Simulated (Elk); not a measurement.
# Energy-loss spectra of TiSe2 at finite momentum

What would EELS show for TiSe2 at finite q? The cell comes from an older database entry, whose edges can differ from later determinations, mostly by under a per cent.

Main program and level: Elk 11.2.3 (patched build); DFT, PBE, all-electron APW+lo, Dirac cores, scalar-relativistic bands, RPA, finite momentum transfer.

## 1. The starting structure

The structure is trigonal, space group P-3m1 (No. 164). Conventional cell: a = 3.536 Å, b = 3.536 Å, c = 6.004 Å, α = 90.00°, β = 90.00°, γ = 120.00°. Nearest to Se lie 3 Ti at 2.55 Å. Ti has 6 Se at 2.55 Å nearest. Farther neighbours and most contacts between anions are not listed.

## 2. Ground state

The self-consistent density comes first; it also tells whether there is a gap, which decides the occupations and the need for a Drude term.

This step: DFT, PBE, all-electron APW+lo, Dirac cores, scalar-relativistic bands, ground state (Elk 11.2.3 (patched build)).

Contents of elk.in:

```
tasks
  0
  120

xctype
  20

nempty
  14

lorbcnd
  .true.

rgkmax
  7.0

swidth
  0.0018375

maxscl
  100

epsengy
  1e-05

sppath
  './'

avec
  6.682071576697 0.000000000000 0.000000000000
  -3.341035788348 5.786843735325 0.000000000000
  0.000000000000 0.000000000000 11.345915652253

atoms
  2
  'Se.in'
  2
  0.666666666667 0.333333333333 0.744800000000   0.000 0.000 0.000
  0.333333333333 0.666666666667 0.255200000000   0.000 0.000 0.000
  'Ti.in'
  1
  0.000000000000 0.000000000000 0.000000000000   0.000 0.000 0.000

ngridk
  10 10 5
```

Launch:

```
$ OMP_NUM_THREADS=4 elk
```

Numbers of over 12 decimals in the logs are rounded to 6 here.

Output:

```text
┌─────────────────────────┐
│ Elk code version 11.2.3 │
└─────────────────────────┘

All units are atomic (Hartree, Bohr, etc.)

┌─────────────────────────────────────────────────┐
│ Ground-state run starting from atomic densities │
└─────────────────────────────────────────────────┘

Lattice vectors :
   6.682071577       0.000000000       0.000000000
  -3.341035788       5.786843735       0.000000000
   0.000000000       0.000000000       11.34591565

Reciprocal lattice vectors :
  0.9403049990      0.5428853443      -0.000000000
[...]
valence                     :    44.00000000
 interstitial                :    4.723700850
 muffin-tins (core leakage)
  species : 1 (Se)
[...]
atom 2                    :    32.49539652     (  0.6366163513E-04)
  species : 2 (Ti)
   atom 1                    :    20.28550611     ( -0.2200231428E-06)
 total in muffin-tins        :    85.27629915
 total calculated charge     :    89.99913735
 total charge                :    90.00000000
 error                       :   0.8626490168E-03

┌──────────────────────────────┐
│ Self-consistent loop stopped │
└──────────────────────────────┘

Wrote STATE.OUT
[key lines of the parts left out:]
total energy                :     -5714.4084094491
```

The job ended after 36 s (4 threads of Intel Xeon at 2.70GHz, shared host; peak memory 0.17 GiB).

Read-outs, printed or worked out from the files:

* total energy: -5714 Ha
* Fermi energy: 5.501 eV
* DOS at the Fermi level: 0.6783 states/eV/cell

There are states at the Fermi level within the smearing, so the occupations stay smeared.

## 3. Loss at finite momentum

The inverse dielectric function at finite momentum is what electrons and inelastic X-rays measure.

This step: DFT, PBE, all-electron APW+lo, Dirac cores, scalar-relativistic bands, RPA, finite momentum transfer (Elk 11.2.3 (patched build)).

Edit elk.in of step 2 so:

```diff
@@ -1,4 +1,12 @@
 tasks
-  0
-  120
+  320
+
+fxctype
+  1
+
+gmaxrf
+  2.2
+
+vecql
+  0.200000000000 0.000000000000 0.000000000000
 
@@ -17,9 +25,7 @@
 swidth
-  0.0018375
+  0.0073499
 
-maxscl
-  100
-
-epsengy
-  1e-05
+wplot
+  400 100 0
+  0.0 1.10248
```

Launch:

```
$ OMP_NUM_THREADS=4 elk
```

Output:

```text
┌─────────────────────────────────┐
│ Elk code version 11.2.3 started │
└─────────────────────────────────┘

Info(readinput): the functional depends on the density's gradient
 muffin-tin radial points multiplied by    2.00000
 (not where nrmtscf is given)

┌────────────────────┐
│ Current task : 320 │
└────────────────────┘
Info(checkmt): changed muffin-tin radius of species 1 (Se) from   2.4000 to   2.3868
Info(checkmt): changed muffin-tin radius of species 2 (Ti) from   2.4000 to   2.3868

Info(tddftlr):
 Dielectric tensor written to EPSILON_TDDFT.OUT
 Inverse written to EPSINV_TDDFT.OUT
 q-vector (lattice coordinates) :
  0.2000000000       0.000000000       0.000000000
 q-vector length :   0.2171541377

┌──────────────────┐
│ Elk code stopped │
└──────────────────┘
```

Elapsed: 25 min, on 4 threads; peak memory 0.25 GiB; 89 min of CPU time.

Read-outs, printed or worked out from the files:

```
centre of weight of the strongest loss peak in the window : 20.70 eV
```

|q| = 0.41 Å⁻¹. The momentum lies along (0.87, 0.50, 0.00); sum at mesh points, not converged in k. Table of loss function −Im 1/ε(q,E), q = 0.41 Å⁻¹ by energy loss; read off at these points:

```tsv
energy loss (eV)	loss function −Im 1/ε(q,E), q = 0.41 Å⁻¹
1	0.0200
2	0.0420
3	0.0905
4	0.103
5	0.150
6	0.206
7	0.358
8	0.289
9	0.233
10	0.241
11	0.306
12	0.387
13	0.539
14	0.555
15	0.682
16	0.868
17	1.12
18	1.35
19	1.76
20	2.12
21	2.01
22	1.76
23	1.58
24	1.22
25	0.889
26	0.689
27	0.572
28	0.447
29	0.375
```

The loss function −Im 1/ε(q,E), q = 0.41 Å⁻¹ has its highest peak at 19.9 eV.

## 4. Summary of results

| Quantity | Value |
| --- | --- |
| centre of weight of the strongest loss peak in the window (loss at finite momentum, q = 0.41 per Å) | 20.7 eV |

At q = 0.41 Å⁻¹ the loss function has distinct maxima near 6.9 eV and 19.9 eV. Heights and fine structure depend on the k-mesh and the broadening typed. The window ends at 30 eV, and stronger loss can lie above it. 

[Machine, clock and banner lines and Python warnings are left out of the logs.]

[Logs are printed without paths, hosts, clocks, repeated set-up lines and the standing remarks that a program may print on its own settings, such as how far it seeks lower states.]

[Hosts, paths, dates, database ids (printed as entryN), source tags and the programs' standing remarks are cut or masked in the printed files.]
